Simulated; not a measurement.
## GdZn2: parallel and opposed starts: cost of one run

PBEsol with U = 6 eV on Gd f; plane-wave spin-polarised DFT, collinear, default PAW files, self-consistent single point. The cell holds 12 atoms.

This order needs a doubled cell of 12 atoms.

Input file input.yaml:

```yaml
crystal:
  lattice:
    - [-2.232729125, 3.56464633, 3.79564344]
    - [4.46545825, -7.12929266, 7.59128688]
    - [4.46545825, 0.0, 0.0]
  atoms:
    - { symbol: Gd, position: [0.21750602, 0.85875301, 0.75], spin: 7.0 }
    - { symbol: Gd, position: [0.21750602, 0.35875301, 0.75], spin: -7.0 }
    - { symbol: Gd, position: [0.78249398, 0.14124699, 0.25], spin: 7.0 }
[... 3 atom lines left out ...]
    - { symbol: Zn, position: [0.61969815, 0.85558079, 0.45426828] }
    - { symbol: Zn, position: [0.61969815, 0.35558079, 0.45426828] }
    - { symbol: Zn, position: [0.21116158, 0.05984907, 0.04573172] }
    - { symbol: Zn, position: [0.21116158, 0.55984907, 0.04573172] }
    - { symbol: Zn, position: [0.78883842, 0.94015093, 0.95426828] }
    - { symbol: Zn, position: [0.78883842, 0.44015093, 0.95426828] }
magnetization:
  spin_polarized: true
kpoints:
  mp_grid: { grid: [10, 5, 10] }
hamiltonian:
  xc: pbesol
  hubbard:
    sites: [{ species: Gd, l: f, u_eff: 6.0 }]
    projectors: ortho-atomic
scf:
  occupations: { method: fermi_dirac, width: 0.1 }
  lower_state_search: "off"
checkpoint:
  write: ground.run
  compress: false
  write_wavefunctions: false
  write_every: 100000
```

Started as:

```console
$ dft run input.yaml --threads 4 --pin off --max-ram 8192MiB --backend cpu --events-out ev --progress --plain --runs-dir out
```

The cutoff in use is 420 eV. For reference, a run of the same kind (6 atoms, 171 k-points, 59 bands, 2,385 plane waves and two spins; 20 SCF cycles) took 94 s and 2 GiB on the same hardware.

What time and memory should one allow on 4 threads of Arm Neoverse V1, shared host?

A cutoff of 420 eV is a sphere of radius 10.5 Å⁻¹, so a cell of 242 Å³ holds about V·G³/6π² = 4,723 plane waves. Symmetry cuts the 10×5×10 mesh from 500 to 141 points. The run has 141 k-points, 118 bands, 4,757 plane waves and two spins. Taking the work of a cycle as k-points × spins × bands × plane waves, that is 3.3 times the reference, or 5.2 min at the reference's 20 cycles. The run needed 16 SCF cycles, which makes it about 4.1 min. One copy of the wavefunctions takes 2.4 GiB at 16 bytes a coefficient, against 0.72 GiB in the reference; grids, projectors and work arrays come on top. Measured: about 2.9 min, with a peak of 5.4 GiB. The run was quicker than this simple count says.

[Logs and program files are shortened in this print: banners, set-up blocks, solver, clock and traceback lines can be left out without a mark of their own.]

[Logs are printed without paths, hosts, clocks, repeated set-up lines and the standing remarks that a program may print on its own settings, such as how far it seeks lower states.]

[Hosts, paths, dates, database ids (printed as entryN), source tags and the programs' standing remarks are cut or masked in the printed files.]

[Where a cell is said to come from a database of computed structures, the database is the Materials Project.]
